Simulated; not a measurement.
# The substitutional impurity Zr_Si in SiC (P6_3mc) at charge 0, part 2 of 2

How does the lattice of SiC (P6_3mc) respond to Zr_Si at charge 0, and which states lie at the filling edge? The model is a cell of 108 host atoms with 1 Si taken out and 1 Zr put in.

Plane-wave PAW DFT, r2SCAN; relaxation and single points of a defect supercell.

So far: Set-up; Relaxing the atoms, r2SCAN.

### Step 3. Levels and charges at this geometry

Level of this step: plane-wave PAW DFT, r2SCAN; single point of a neutral defect supercell on the structure relaxed with r2SCAN; PAW set soft_1.

Defect states can disperse in a cell of this size, so the energy is taken again at a 2×2×2 shifted mesh, on the relaxed structure. This run also reports how far each state near the gap is spread.

The sampling is now a 2×2×2 shifted mesh.

q0.point/input.yaml

```yaml
crystal:
  checkpoint: "../q0.relax.run"
  host: checkpoint
basis:
  ecutwfc: 500
  xc_grid: 2
hamiltonian:
  xc: r2scan
  pseudopotentials: { kind: paw, paw: { folder: soft_1 } }
kpoints:
  mp_grid: { grid: [2, 2, 2], shift: [0.5, 0.5, 0.5] }
scf:
  occupations: { method: fermi_dirac, width: 0.01 }
  max_iter: 80
output:
  forces: true
  eigenvalues: true
  charged_corrections:
    epsilon: [7.09, 7.09, 7.35]
    static_epsilon: [10.43, 10.43, 10.95]
    defect_position: [0.666667, 0.666667, 0.499722]
  eigenstates: { localisation: true }
  populations: true
  band_densities: [{ bands: [v1, v1] }, { bands: [c1, c1] }]
  write_density: true
  write_potential: true
  volumetric_format: npy
checkpoint:
  read: "../q0.relax.run"
  write: "../q0.point.run"
  compress: false
  write_wavefunctions: false
  write_every: 100000
```

On the command line:

```sh
dft run input.yaml --threads 4 --pin off --max-ram 15073MiB --backend cpu --events-out ev --progress --plain --runs-dir out
```

Numbers of over 12 decimals in the logs are rounded to 6 here.

Log:

```text
[...]
crystal.checkpoint: the structure is that of <dir>, a `relax` run, at its step 5: its result, under r2scan at a charge of 0 e; 108 atoms read, 0 with a starting moment; crystal.structure_sha256 for this input is
[...]
Crystal: 108 atoms, lattice volume = 1116.095 Å³
Basis set: ecut = 500 eV, 28399 PW (Γ), exchange–correlation on 144×144×240 points (8 copies of the dense FFT grid, shifted against one another)
Bands: 328, of which v1, the nominal top of the filled ones, is band 220 counted from 1 (219 counted from 0)
Symmetry: 1 space group operations
[...]
k-points: 4 of 8 (time reversal used)
[...]
SCF iter   7: F=-51685.647550 eV  HF=-51685.647550 eV  |F-HF|=4.21e-9  |Δ(HF+E_count)|=   2.94e-8  Δρ=8.86e-7  dr2=1.17e-8  dr2_τ=1.45e-9  ethr=2.27e-11  ⟨swp⟩=14.2  Hψ=8831  notcnv=0
SCF 1 converged in 7 iterations: F = -51685.647550 eV  dr2 = 1.17e-8
[...]
SCF converged after 7 iterations
Free energy (F): -51685.647550 eV
[...]
Internal energy: -51685.647550 eV  (E = F + TS)
E sigma→0 (E₀):  -51685.647550 eV
Fermi energy:    10.818987 eV
[...]
--- Forces (eV/Å), atoms counted from 1 ---
  atom   1  Si     0.04029023    -0.02222852     0.03471533
  atom   2  Si    -0.04203234     0.03051639     0.03784326
  [... 2 atoms left out ...]
  atom   5  Si    -0.06321848    -0.06680599    -0.02227248
  [... 23 atoms left out ...]
  atom  29  Si     0.10519905    -0.05692409    -0.02971362
  [... 23 atoms left out ...]
  atom  53  Si     0.03764830     0.09300619    -0.01959517
  [... 5 atoms left out ...]
  atom  59  C     -0.25915023    -0.04038667    -0.12153197
  [... 11 atoms left out ...]
  atom  71  C     -0.13837113     0.07937519    -0.03866475
  [... 5 atoms left out ...]
  atom  77  Si     0.03815299    -0.06646996     0.05043807
  [... 11 atoms left out ...]
  atom  89  Si     0.09822060    -0.05876105    -0.03113089
  [... 11 atoms left out ...]
  atom 101  Zr     0.35326543    -0.18176792     0.25178694
  [... 2 atoms left out ...]
  atom 104  C      0.06348086    -0.05577158    -0.11470583
  [... 2 atoms left out ...]
  atom 107  C     -0.10360933     0.22689647    -0.12231964
  [... 1 atom left out ...]
  max |Σ_I F_I| component: 6.73e-2 eV/Å
--- Band table (eV) ---
[...]
[... further k-points left out ...]
--- Löwdin populations: 108 sites ---
  site symbol       q [e]
     0     Si      2.9318
     1     Si      2.9372
  [... 2 atoms left out ...]
     4     Si      2.9517
  [... 23 atoms left out ...]
    28     Si      2.9461
  [... 23 atoms left out ...]
    52     Si      2.9518
  [... 5 atoms left out ...]
    58      C      4.9813
  [... 11 atoms left out ...]
    70      C      4.9787
  [... 5 atoms left out ...]
    76     Si      2.9494
  [... 11 atoms left out ...]
    88     Si      2.9462
  [... 11 atoms left out ...]
   100     Zr     10.9131
  [... 2 atoms left out ...]
   103      C      4.9797
  [... 2 atoms left out ...]
   106      C      4.9816
  [... 1 atom left out ...]
  spilling = 0.009975 (of n_electrons = 440.000000)
--- Band densities, each state counted as filled ---
  window                                       electrons  max residual (eV)  cut levels
  bands: [v1, v1]                               2.000000             2.2e-9           0
  bands: [c1, c1]                               2.000000             3.9e-4           0
```

Run time: 4.8 min. Hardware: 4 threads of Arm Neoverse V1, shared host; peak memory 8.2 GiB.

Under r2SCAN at a 2×2×2 shifted mesh the largest force component on this structure is 0.35 eV/Å, so it isn't at rest in these settings.

States next to the filling edge at the first k-point, on the run's own zero (eigenstates.tsv). The participation number counts the atoms that a state is spread over, of 108; bands count from 0.

```
spin  band  energy (eV)  occupation  participation  largest share on  share
both   214        9.040        2.00           67.4              C104   0.04
both   215        9.068        2.00           70.4               C71   0.04
both   216        9.180        2.00           60.8              C104   0.06
both   217        9.217        2.00           36.4              C107   0.12
both   218        9.305        2.00           17.6               C71   0.13
both   219        9.367        2.00           32.3              C104   0.10
both   220       12.284        0.00           71.5             Zr101   0.06
both   221       12.343        0.00           85.1             Zr101   0.05
both   222       12.570        0.00           55.0             Zr101   0.09
both   223       12.623        0.00           70.2             Zr101   0.07
both   224       12.839        0.00           81.2             Zr101   0.06
```

Under r2SCAN at the first k-point of a 2×2×2 shifted mesh, the highest filled state is spread over 32 of 108 atoms, and the lowest empty one, 2.92 eV above it, is spread over 72 of 108 atoms.

Löwdin populations of the atoms near the centre, and their excess over far atoms of the same element, which can also hold differences between inequivalent host sites (the log counts sites from 0):

```
 atom  distance from the centre (Å)  electrons  excess
Zr101                          0.05     10.913       -
 C107                          2.07      4.982   0.003
  C59                          2.08      4.981   0.003
  C71                          2.10      4.979   0.000
 C104                          2.13      4.980   0.001
 Si29                          3.10      2.946   0.006
  Si5                          3.10      2.952   0.011
 Si89                          3.10      2.946   0.006
```

Smooth density of the highest filled band in the ac plane at fractional y = 0.667, through the centre, with atoms of Si and C and Zr within 0.45 Å of it.

Ten steps, logarithmic in the rise over the least value, from '0' (0.00 × 1e-2 Å⁻³) to '9' (8.35 × 1e-2 Å⁻³), each cell a mean:
```
11011111110011111110111101
43100012332100013442100023
54310124554200135554100235
54310134443210234543201234
11100011111000012221000011
00011100000011100000011000
00124320000134310000233210
00124420000134310001233210
00011110000011100000011100
00111000000011101221221000
02333222001234326873443110
02443332101234557875543111
11111110111112455555421001
22100001232000247875200011
43210013443100258996300134
32210023333211357974211234
00000000110001357875210011
00012100000122112321122100
00134310000244310001243200
00234210001343200001233200
00011000000121000000111000
00001110000001110000011100
00123321000123321000123320
01123332001233331001233321
```
Columns run along a (9.2 Å), rows up along c (15.1 Å). Atoms in or near the plane, at fractional coordinates: Si at (0.00, 0.50), Si at (0.00, 0.00), C at (0.00, 0.87), C at (0.00, 0.37), Si at (0.33, 0.50), Si at (0.33, 0.00), C at (0.33, 0.87), C at (0.33, 0.37), Zr at (0.66, 0.50), Si at (0.67, 0.00), C at (0.67, 0.87), C at (0.67, 0.36).

Smooth density of the lowest empty band in the ac plane at fractional y = 0.667, through the centre, with atoms of Si and C and Zr within 0.45 Å of it.

Ten steps, logarithmic in the rise over the least value, from '0' (0.01 × 1e-2 Å⁻³) to '9' (3.20 × 1e-2 Å⁻³), each cell a mean:
```
12333343222222333212222232
22222333443322233322222333
33210123553211123432112234
43233335663222234653122334
11355543332244433322233332
01345542000244431001233210
11234432211345422211134322
44442455555443356666423555
65543567766533678888743566
65421356666423678998742456
55432234554333457887643345
33223212335555678787666543
23322223235666679986666653
44322234443455567764555432
43211124552123334444332234
43333334554222223554332234
23344432233344333445555421
01122210001334321223444310
11223200111233210112222100
33321244444321334444322333
44322455555422355555433444
43321245554310245554311234
32210023443111123442101223
11223332211122322111112221
```
Columns run along a (9.2 Å), rows up along c (15.1 Å). Atoms in or near the plane, at fractional coordinates: Si at (0.00, 0.50), Si at (0.00, 0.00), C at (0.00, 0.87), C at (0.00, 0.37), Si at (0.33, 0.50), Si at (0.33, 0.00), C at (0.33, 0.87), C at (0.33, 0.37), Zr at (0.66, 0.50), Si at (0.67, 0.00), C at (0.67, 0.87), C at (0.67, 0.36).

Electrostatic potential energy in the ac plane at fractional y = 0.667, through the centre, with atoms of Si and C and Zr within 0.45 Å of it. With pseudopotentials it is smooth inside the atoms' cores, unlike the true potential.

Ten even steps from '0' (-36 eV) to '9' (13 eV), each cell a mean:
```
33689973333799863335899843
67999998668999997678999987
03899984005899982016999961
24887786226877884237877873
99987899999887899999877899
99999999999999999999999999
99998899999988999999988999
99877789999877899999877899
99987889999888899999888899
99999999999999999999999999
56899987557999875457899986
52589863543799720002799733
33689963334899730002799853
67999998668999986568999987
03899984005999984248999961
25887785226877872016877873
99987889999877898789877899
99999999999999999999999999
99998899999988999999988999
99877789999877899999877899
99987889999887899999878899
99999999999999999999999999
56899987557999986568999986
52589863442789853534899733
```
Columns run along a (9.2 Å; values clipped at the 3rd and 97th percentile), rows up along c (15.1 Å). Atoms in or near the plane, at fractional coordinates: Si at (0.00, 0.50), Si at (0.00, 0.00), C at (0.00, 0.87), C at (0.00, 0.37), Si at (0.33, 0.50), Si at (0.33, 0.00), C at (0.33, 0.87), C at (0.33, 0.37), Zr at (0.66, 0.50), Si at (0.67, 0.00), C at (0.67, 0.87), C at (0.67, 0.36).

### Step 4. Results

```
charge                                                                 : 0
total moment                                                           : none, the run has no spin polarisation
energy gained in the first finished relaxation of this state as set up : 6.94 eV, from the randomly displaced start
largest displacement from the ideal sites                              : 0.24 Å
neighbours of Zr101                                                    : C 2.08, C 2.09, C 2.10, C 2.10, Si 3.09, Si 3.09, Si 3.10, Si 3.10, Si 3.10, Si 3.12, Si 3.12, Si 3.13, Si 3.13, Si 3.14 Å
move of Zr101 off its site                                             : 0.05 Å
highest filled state at the first k-point                              : spread over 32 of 108 atoms
lowest empty state at the first k-point                                : 2.92 eV above it, spread over 72 of 108 atoms
```

What this shows: At charge 0 the cell relaxes by 6.94 eV from its start (a figure that depends in part on that start) in its first finished relaxation; after the last one (r2SCAN) atoms stand up to 0.24 Å from the ideal sites; at the first k-point the highest filled state is spread over 32 of 108 atoms and the lowest empty one lies 2.92 eV above it. place-levels (r2SCAN) holds charge 0 at 0 μB, and puts (+1/0) at -0.18 eV (with band filling) and (0/−1) at 2.41 eV (with band filling) above the valence top, with a gap of 2.37 eV. The energy fell by 6.941 eV from the randomly displaced start; against the sites as typed, C104 ends farthest off, by 0.24 Å, once the mean shift is taken out. Keep in mind: r2SCAN makes the gap too small and tends to spread out bound carriers; force components of up to 0.35 eV/Å remain in a run at the final settings.

[Logs are printed without paths, hosts, clocks, repeated set-up lines and the standing remarks that a program may print on its own settings, such as how far it seeks lower states.]

[Hosts, paths, dates, database ids (printed as entryN), source tags and the programs' standing remarks are cut or masked in the printed files.]

[A defect's name tells the site on which it was built; relaxed atoms can leave that site.]

[For some hosts the program warned that the k-mesh of the response run may be too coarse for force constants and the static dielectric constant; such warnings are not shown here.]
